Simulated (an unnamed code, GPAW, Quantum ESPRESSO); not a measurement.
# Monolayer SrHI: surface electronic structure, part 5 of 7

Aim: the bands that angle-resolved photoemission would see on monolayer SrHI, and the vacuum level. Spin–orbit coupling is left out of the bands unless a step names it.

unnamed code, Quantum ESPRESSO 7.5 and GPAW 26.7.0; DFT, LDA, plane-wave PAW, default files, scalar-relativistic (the session's first sound run).

So far. Step 3 (Relaxing the atoms): Moves this large partly reflect the lattice, which isn't this functional's own: the parent crystal stands at -1.9 GPa. Step 4 (Layer-resolved bands, DOS and potential): The largest force component on a free atom is 0.092 eV/Å. The relaxation held a dispersion term that this run leaves out, so the two needn't agree; the term doesn't enter the levels.

## Step 8: Quantum ESPRESSO: bands

Level of this step: DFT, LDA, plane waves, ultrasoft GBRV pseudopotentials, scalar-relativistic (Quantum ESPRESSO).

The bands are solved at chosen points on the fixed potential, and their plane-wave coefficients give each state's share by layer.

bands.in reads:

```
&control
  calculation = 'bands'
  prefix = 'pes'
  outdir = './tmp'
  pseudo_dir = './pp'
  verbosity = 'high'
/
&system
  ibrav = 0
  nat = 6
  ntyp = 3
  ecutwfc = 40.0
  ecutrho = 200.0
  occupations = 'smearing'
  nbnd = 28
  smearing = 'fd'
  degauss = 0.00147
/
&electrons
  conv_thr = 3.6e-08
  mixing_beta = 0.3
  electron_maxstep = 120
  mixing_mode = 'local-TF'
  diago_full_acc = .true.
/
ATOMIC_SPECIES
I 126.9045 i_lda_v1.uspp.F.UPF
Sr 87.6200 sr_lda_v1.uspp.F.UPF
H 1.0080 h_lda_v1.4.uspp.F.UPF
CELL_PARAMETERS angstrom
 4.371000000 0.000000000 0.000000000
 0.000000000 4.371000000 0.000000000
 0.000000000 0.000000000 20.070000000
ATOMIC_POSITIONS crystal
I 0.500000000 -0.000000000 0.624472202
Sr -0.000000000 0.500000000 0.556245115
H 0.500000000 0.500000000 0.500000000
H 0.000000000 0.000000000 0.500000000
Sr 0.500000000 0.000000000 0.443754885
I 0.000000000 0.500000000 0.375527798
K_POINTS crystal
48
 0.50000000 0.50000000 0.00000000 1
 0.47500000 0.47500000 0.00000000 1
 0.45000000 0.45000000 0.00000000 1
 0.42500000 0.42500000 0.00000000 1
 0.40000000 0.40000000 0.00000000 1
 0.37500000 0.37500000 0.00000000 1
 ! [... 40 more points ...]
 0.50000000 0.42857143 0.00000000 1
 0.50000000 0.46428571 0.00000000 1
```

The run is started by

```bash
> OMP_NUM_THREADS=1 mpirun -n 4 pw.x -nk 4 -in bands.in > bands.out
```

What it wrote:

```text
[banner, memory and clock lines left out]
Program PWSCF v.7.5 starts

          URL

     Atomic positions and unit cell read from directory:
     ./tmp/pes.save/

     Message from routine setup:
     using ibrav=0 with symmetry is DISCOURAGED, use correct ibrav instead

     G-vector sticks info

     bravais-lattice index     =            0
     lattice parameter (alat)  =       8.2600  a.u.
     unit-cell volume          =    2587.6503 (a.u.)^3
     number of atoms/cell      =            6
     number of atomic types    =            3
     number of electrons       =        36.00
     number of Kohn-Sham states=           28
     kinetic-energy cutoff     =      40.0000  Ry
     charge density cutoff     =     200.0000  Ry
     Exchange-correlation=  SLA  PZ   NOGX NOGC
                           (   1   1   0   0   0   0   0)

     celldm(1)=   8.259993  celldm(2)=   0.000000  celldm(3)=   0.000000
     celldm(4)=   0.000000  celldm(5)=   0.000000  celldm(6)=   0.000000

     crystal axes: (cart. coord. in units of alat)
               a(1) = (   1.000000   0.000000   0.000000 )
               a(2) = (   0.000000   1.000000   0.000000 )
               a(3) = (   0.000000   0.000000   4.591627 )

     reciprocal axes: (cart. coord. in units 2 pi/alat)
               b(1) = (  1.000000  0.000000  0.000000 )
               b(2) = (  0.000000  1.000000  0.000000 )
               b(3) = (  0.000000  0.000000  0.217788 )

     PseudoPot. # 1 for I  read from file:
     ./pp/i_lda_v1.uspp.F.UPF
     Pseudo is Ultrasoft + core correction, Zval =  7.0
     Generated by new atomic code, or converted to UPF format
     Using radial grid of  893 points,  6 beta functions with:
                l(1) =   0
                l(2) =   0
                l(3) =   1
                l(4) =   1
                l(5) =   2
                l(6) =   2
     Q(r) pseudized with  8 coefficients,  rinner =    1.500   1.500   1.500
                                                       1.500   1.500

     PseudoPot. # 2 for Sr read from file:
     ./pp/sr_lda_v1.uspp.F.UPF
     Pseudo is Ultrasoft + core correction, Zval = 10.0
     Generated by new atomic code, or converted to UPF format
     Using radial grid of  883 points,  6 beta functions with:
                l(1) =   0
                l(2) =   0
                l(3) =   1
                l(4) =   1
                l(5) =   2
                l(6) =   2
     Q(r) pseudized with  6 coefficients,  rinner =    1.400   1.400   1.400
                                                       1.400   1.400

     PseudoPot. # 3 for H  read from file:
     ./pp/h_lda_v1.4.uspp.F.UPF
     Pseudo is Ultrasoft, Zval =  1.0
     Generated by new atomic code, or converted to UPF format
     Using radial grid of  615 points,  2 beta functions with:
                l(1) =   0
                l(2) =   0
     Q(r) pseudized with  8 coefficients,  rinner =    0.700

     atomic species   valence    mass     pseudopotential
     I                 7.00   126.90450     I ( 1.00)
     Sr               10.00    87.62000     Sr( 1.00)
     H                 1.00     1.00800     H ( 1.00)

     16 Sym. Ops., with inversion, found ( 8 have fractional translation)

                                    s                        frac. trans.

      isym =  1     identity

 cryst.   s( 1) = (     1          0          0      )
                  (     0          1          0      )
                  (     0          0          1      )

 cart.    s( 1) = (  1.0000000  0.0000000  0.0000000 )
                  (  0.0000000  1.0000000  0.0000000 )
                  (  0.0000000  0.0000000  1.0000000 )

      isym =  2     180 deg rotation - cart. axis [0,0,1]

 cryst.   s( 2) = (    -1          0          0      )
                  (     0         -1          0      )
                  (     0          0          1      )

 cart.    s( 2) = ( -1.0000000  0.0000000  0.0000000 )
                  (  0.0000000 -1.0000000  0.0000000 )
                  (  0.0000000  0.0000000  1.0000000 )

      isym =  3     180 deg rotation - cart. axis [0,1,0]

 cryst.   s( 3) = (    -1          0          0      )    f =(  0.5000000 )
                  (     0          1          0      )       ( -0.5000000 )
                  (     0          0         -1      )       (  0.0000000 )

 cart.    s( 3) = ( -1.0000000  0.0000000  0.0000000 )    f =(  0.5000000 )
                  (  0.0000000  1.0000000  0.0000000 )       ( -0.5000000 )
                  (  0.0000000  0.0000000 -1.0000000 )       (  0.0000000 )

      isym =  4     180 deg rotation - cart. axis [1,0,0]

 cryst.   s( 4) = (     1          0          0      )    f =(  0.5000000 )
                  (     0         -1          0      )       (  0.5000000 )
                  (     0          0         -1      )       (  0.0000000 )

 cart.    s( 4) = (  1.0000000  0.0000000  0.0000000 )    f =(  0.5000000 )
                  (  0.0000000 -1.0000000  0.0000000 )       (  0.5000000 )
                  (  0.0000000  0.0000000 -1.0000000 )       (  0.0000000 )

      isym =  5     180 deg rotation - cart. axis [1,1,0]

 cryst.   s( 5) = (     0          1          0      )
                  (     1          0          0      )
                  (     0          0         -1      )

 cart.    s( 5) = (  0.0000000  1.0000000  0.0000000 )
                  (  1.0000000  0.0000000  0.0000000 )
                  (  0.0000000  0.0000000 -1.0000000 )

      isym =  6     180 deg rotation - cart. axis [1,-1,0]

 cryst.   s( 6) = (     0         -1          0      )
                  (    -1          0          0      )
                  (     0          0         -1      )

 cart.    s( 6) = (  0.0000000 -1.0000000  0.0000000 )
                  ( -1.0000000  0.0000000  0.0000000 )
                  (  0.0000000  0.0000000 -1.0000000 )

      isym =  7      90 deg rotation - cart. axis [0,0,-1]

 cryst.   s( 7) = (     0         -1          0      )    f =(  0.5000000 )
                  (     1          0          0      )       (  0.5000000 )
                  (     0          0          1      )       (  0.0000000 )

 cart.    s( 7) = (  0.0000000  1.0000000  0.0000000 )    f =(  0.5000000 )
                  ( -1.0000000  0.0000000  0.0000000 )       (  0.5000000 )
                  (  0.0000000  0.0000000  1.0000000 )       (  0.0000000 )

      isym =  8      90 deg rotation - cart. axis [0,0,1]

 cryst.   s( 8) = (     0          1          0      )    f =(  0.5000000 )
                  (    -1          0          0      )       ( -0.5000000 )
                  (     0          0          1      )       (  0.0000000 )

 cart.    s( 8) = (  0.0000000 -1.0000000  0.0000000 )    f =(  0.5000000 )
[...]
k(   10) = (   0.2750000   0.2750000   0.0000000), wk =   0.0416667
        k(   11) = (   0.2500000   0.2500000   0.0000000), wk =   0.0416667
        k(   12) = (   0.2250000   0.2250000   0.0000000), wk =   0.0416667
        k(   13) = (   0.2000000   0.2000000   0.0000000), wk =   0.0416667
        k(   14) = (   0.1750000   0.1750000   0.0000000), wk =   0.0416667
        k(   15) = (   0.1500000   0.1500000   0.0000000), wk =   0.0416667
        k(   16) = (   0.1250000   0.1250000   0.0000000), wk =   0.0416667
[...]
cryst. coord.
[...]
k(   41) = (   0.5000000   0.2142857   0.0000000), wk =   0.0416667
        k(   42) = (   0.5000000   0.2500000   0.0000000), wk =   0.0416667
        k(   43) = (   0.5000000   0.2857143   0.0000000), wk =   0.0416667
        k(   44) = (   0.5000000   0.3214286   0.0000000), wk =   0.0416667
        k(   45) = (   0.5000000   0.3571429   0.0000000), wk =   0.0416667
        k(   46) = (   0.5000000   0.3928571   0.0000000), wk =   0.0416667
        k(   47) = (   0.5000000   0.4285714   0.0000000), wk =   0.0416667
        k(   48) = (   0.5000000   0.4642857   0.0000000), wk =   0.0416667

     Dense  grid:   123695 G-vectors     FFT dimensions: (  40,  40, 180)

     Smooth grid:    88461 G-vectors     FFT dimensions: (  36,  36, 160)

     Check: negative core charge=   -0.000002

     The potential is recalculated from file :
     ./tmp/pes.save/charge-density

     negative rho (up, down):  1.260E-01 0.000E+00
     Starting wfcs are   36 randomized atomic wfcs

     Band Structure Calculation
     Davidson diagonalization with overlap

     Computing kpt #:     1  of    12 on this pool

     Computing kpt #:     2  of    12 on this pool

     Computing kpt #:     3  of    12 on this pool

     Computing kpt #:     4  of    12 on this pool

     Computing kpt #:     5  of    12 on this pool
     c_bands:  1 eigenvalues not converged

     Computing kpt #:     6  of    12 on this pool

     Computing kpt #:     7  of    12 on this pool

     Computing kpt #:     8  of    12 on this pool

     Computing kpt #:     9  of    12 on this pool

     Computing kpt #:    10  of    12 on this pool

     Computing kpt #:    11  of    12 on this pool

     Computing kpt #:    12  of    12 on this pool

     ethr =  1.00E-10,  avg # of iterations = 59.9

     End of band structure calculation

          k = 0.5000 0.5000 0.0000 ( 10992 PWs)   bands (ev):

   -35.3992 -35.3992 -17.6882 -17.6882 -17.5232 -17.5232 -17.4066 -17.4066
   -13.1685 -13.1685  -4.0397  -4.0397  -3.9903  -3.9903  -3.3014  -3.3014
    -2.8199  -2.8199   2.0564   2.0564   3.8203   3.8203   4.8953   4.8953
     4.8998   4.8998   5.4686   5.4686

          k = 0.4750 0.4750 0.0000 ( 11024 PWs)   bands (ev):

   -35.3994 -35.3991 -17.6884 -17.6872 -17.5250 -17.5222 -17.4063 -17.4056
   -13.1689 -13.1682  -4.0452  -4.0361  -3.9942  -3.9853  -3.3223  -3.2960
    -2.8181  -2.7968   2.0685   2.0780   3.7520   3.8169   4.7420   4.8614
     4.8836   5.1106   5.3321   5.5008

          k = 0.4500 0.4500 0.0000 ( 11030 PWs)   bands (ev):

   -35.3999 -35.3989 -17.6888 -17.6840 -17.5303 -17.5194 -17.4052 -17.4028
   -13.1703 -13.1677  -4.0626  -4.0256  -4.0040  -3.9702  -3.3743  -3.2813
    -2.8130  -2.7363   2.1021   2.1421   3.5849   3.8070   4.6191   4.7765
     4.8488   5.1473   5.3575   5.5787

          k = 0.4250 0.4250 0.0000 ( 11048 PWs)   bands (ev):

   -35.4009 -35.3985 -17.6892 -17.6788 -17.5383 -17.5150 -17.4034 -17.3988
   -13.1728 -13.1673  -4.0947  -4.0150  -4.0083  -3.9453  -3.4383  -3.2620
    -2.8044  -2.6521   2.1499   2.2464   3.3795   3.7912   4.5009   4.6651
     4.8205   4.9424   5.5534   5.6729

          k = 0.4000 0.4000 0.0000 ( 11034 PWs)   bands (ev):

   -35.4022 -35.3980 -17.6890 -17.6717 -17.5480 -17.5095 -17.4010 -17.3942
   -13.1767 -13.1674  -4.1448  -4.0214  -3.9845  -3.9105  -3.4982  -3.2432
    -2.7923  -2.5532   2.2017   2.3860   3.1730   3.7714   4.3801   4.5394
     4.7206   4.8169   5.5491   5.7522

          k = 0.3750 0.3750 0.0000 ( 11034 PWs)   bands (ev):

   -35.4038 -35.3973 -17.6881 -17.6628 -17.5587 -17.5032 -17.3980 -17.3896
[...]
4.4859   4.8446   5.3534   5.7218

          k = 0.3500 0.3500 0.0000 ( 11036 PWs)   bands (ev):

[...]
4.2539   4.8951   5.0899   5.5880

          k = 0.3250 0.3250 0.0000 ( 11044 PWs)   bands (ev):

[...]
4.1214   4.8112   4.9367   5.4241

          k = 0.3000 0.3000 0.0000 ( 11034 PWs)   bands (ev):

[...]
4.1479   4.5452   4.9094   5.2793

          k = 0.2750 0.2750 0.0000 ( 11058 PWs)   bands (ev):

[...]
4.1600   4.4092   4.7864   5.1351

          k = 0.2500 0.2500 0.0000 ( 11058 PWs)   bands (ev):

[...]
3.9586   4.5683   4.6153   4.9516

          k = 0.2250 0.2250 0.0000 ( 11058 PWs)   bands (ev):

[...]
3.8559   4.4291   4.7129   4.7483

          k = 0.2000 0.2000 0.0000 ( 11058 PWs)   bands (ev):

[...]
3.9376   4.2367   4.5556   4.7028

          k = 0.1750 0.1750 0.0000 ( 11034 PWs)   bands (ev):

[...]
4.0272   4.0430   4.3997   4.6272

          k = 0.1500 0.1500 0.0000 ( 11060 PWs)   bands (ev):

[...]
3.8561   4.0822   4.3270   4.5434

          k = 0.1250 0.1250 0.0000 ( 11068 PWs)   bands (ev):

[...]
3.6921   4.0384   4.3917   4.4659

[...]
k = 0.5000 0.2143 0.0000 ( 11056 PWs)   bands (ev):

[...]
4.3377   4.3377   4.9998   4.9998

          k = 0.5000 0.2500 0.0000 ( 11062 PWs)   bands (ev):

[...]
4.4375   4.4375   5.0650   5.0650

          k = 0.5000 0.2857 0.0000 ( 11062 PWs)   bands (ev):

[...]
4.6862   4.6862   5.1462   5.1462

          k = 0.5000 0.3214 0.0000 ( 11028 PWs)   bands (ev):

[...]
4.8990   4.8990   5.2434   5.2434

          k = 0.5000 0.3571 0.0000 ( 11028 PWs)   bands (ev):

[...]
5.0508   5.0508   5.3207   5.3207

          k = 0.5000 0.3929 0.0000 ( 11052 PWs)   bands (ev):

[...]
-13.1694 -13.1694  -4.1186  -4.1186  -3.9156  -3.9156  -3.3541  -3.3541
    -2.7217  -2.7217   2.2035   2.2035   3.5393   3.5393   4.5576   4.5576
     5.1444   5.1444   5.3207   5.3207

          k = 0.5000 0.4286 0.0000 ( 11034 PWs)   bands (ev):

   -35.3994 -35.3994 -17.6867 -17.6867 -17.5246 -17.5246 -17.4040 -17.4040
   -13.1689 -13.1689  -4.0674  -4.0674  -3.9645  -3.9645  -3.3295  -3.3295
    -2.7721  -2.7721   2.1240   2.1240   3.6807   3.6807   4.6564   4.6564
     5.1361   5.1361   5.3263   5.3263

          k = 0.5000 0.4643 0.0000 ( 11024 PWs)   bands (ev):

   -35.3992 -35.3992 -17.6878 -17.6878 -17.5236 -17.5236 -17.4059 -17.4059
   -13.1686 -13.1686  -4.0429  -4.0429  -3.9876  -3.9876  -3.3094  -3.3094
    -2.8071  -2.8071   2.0737   2.0737   3.7826   3.7826   4.7706   4.7706
     5.0280   5.0280   5.3972   5.3972

     XML data file, pseudopotentials, collected wavefunctions

```

A(k,E), total over k along the path and E. Zero: valence-band maximum.

Ten even steps from '0' (0.05 eV⁻¹) to '9' (5.04 eV⁻¹), each cell a mean:
```
334676556545554555643234764323
443347654445554468532135312444
012334676666667765578986554210
112444458887776544678776664211
443222233454445554321111111344
000000000011211110000000000000
000000000000000000000000000000
000000000000000000000000000000
000000000000000000000000000000
000000000000000000000000000000
000000000000000000000000000000
000001222222222222211000000000
111222211122222222244544432111
555433334579998777665543344555
665555789975556655555568876666
888888754332223443322222357788
555543211000000012211112345555
000011222111111122234444311000
000000000111111111111100000000
000000000000000000000000000000
000000000000000000000000000000
000000000000000000000000000000
```
Columns: k along the path (Å⁻¹) from 0 to 2.45; rows upwards: E (eV) from -5.49 to 6.07.

Peaks of A(k,E) at the labelled points: for each region the eleven nearest the zero at most, each over 6 % of that point's highest, and the highest may be left out; weight and spread sum the levels within three half widths or 0.3 eV, so near peaks share levels. Peaks of the spectral function, the first 40 of 52 rows:

| point | weight on | E (eV) | A (1/eV) | weight near the peak | rms spread of levels (eV) |
| --- | --- | --- | --- | --- | --- |
| M | total | -2.31 | 6.593 | 4 | 0.025 |
| M | total | -1.61 | 4.126 | 4 | 0.241 |
| M | total | -1.13 | 3.848 | 4 | 0.241 |
| M | total | 3.75 | 3.282 | 2 | 0 |
| M | total | 5.51 | 3.487 | 2 | 0 |
| M | top | -2.31 | 2.917 | 1.794 | 0.025 |
| M | top | -1.61 | 1.556 | 1.049 | 0.203 |
| M | top | 3.75 | 1.118 | 0.684 | 0 |
| M | top | 5.51 | 1.049 | 0.601 | 0 |
| M | middle | -2.33 | 0.761 | 0.413 | 0.022 |
| M | middle | -1.13 | 2.527 | 1.902 | 0.194 |
| M | middle | 3.75 | 1.045 | 0.632 | 0 |
| M | middle | 5.51 | 1.385 | 0.796 | 0 |
| Γ | total | -3.49 | 1.692 | 1 | 0 |
| Γ | total | -1.95 | 2.212 | 2 | 0.235 |
| Γ | total | -1.07 | 6.623 | 5 | 0.175 |
| Γ | total | -0.17 | 1.978 | 1 | 0 |
| Γ | total | 3.51 | 2.224 | 2 | 0.21 |
| Γ | total | 3.91 | 2.68 | 5 | 0.388 |
| Γ | total | 4.43 | 5.583 | 5 | 0.285 |
| Γ | total | 5.09 | 2.992 | 3 | 0.298 |
| Γ | total | 5.51 | 2.782 | 4 | 0.348 |
| Γ | total | 5.93 | 3.706 | 3 | 0.205 |
| Γ | top | -3.49 | 0.331 | 0.184 | 0 |
| Γ | top | -1.95 | 0.84 | 0.485 | 0.165 |
| Γ | top | -1.07 | 3.046 | 1.995 | 0.087 |
| Γ | top | -0.17 | 0.7 | 0.336 | 0 |
| Γ | top | 3.51 | 0.784 | 0.801 | 0.208 |
| Γ | top | 3.91 | 1.04 | 1.577 | 0.381 |
| Γ | top | 4.41 | 1.493 | 1.524 | 0.317 |
| Γ | top | 5.95 | 1.26 | 0.893 | 0.171 |
| Γ | middle | -3.49 | 1.03 | 0.631 | 0 |
| Γ | middle | -1.49 | 1.482 | 1.181 | 0.234 |
| Γ | middle | -0.15 | 0.577 | 0.327 | 0 |
| Γ | middle | 3.49 | 0.642 | 0.392 | 0.174 |
| Γ | middle | 4.45 | 2.547 | 1.905 | 0.188 |
| Γ | middle | 5.07 | 1.29 | 0.944 | 0.169 |
| Γ | middle | 5.93 | 0.545 | 0.281 | 0.083 |
| X | total | -3.19 | 3.299 | 2 | 0 |
| X | total | -1.73 | 3.706 | 4 | 0.283 |

Levels are drawn here with a half width of 0.2 eV, so heights of A(k,E) don't compare between steps with other widths.

(Part 5 of 7 ends here.)

[Logs are printed without paths, hosts, clocks, repeated set-up lines and the standing remarks that a program may print on its own settings, such as how far it seeks lower states.]

[Hosts, paths, dates, database ids (printed as entryN), source tags and the programs' standing remarks are cut or masked in the printed files.]

[Maps of the electrostatic potential energy from the unnamed code leave out the sawtooth potential of an applied field or a dipole correction, so their vacuum need not be flat; work functions include it.]
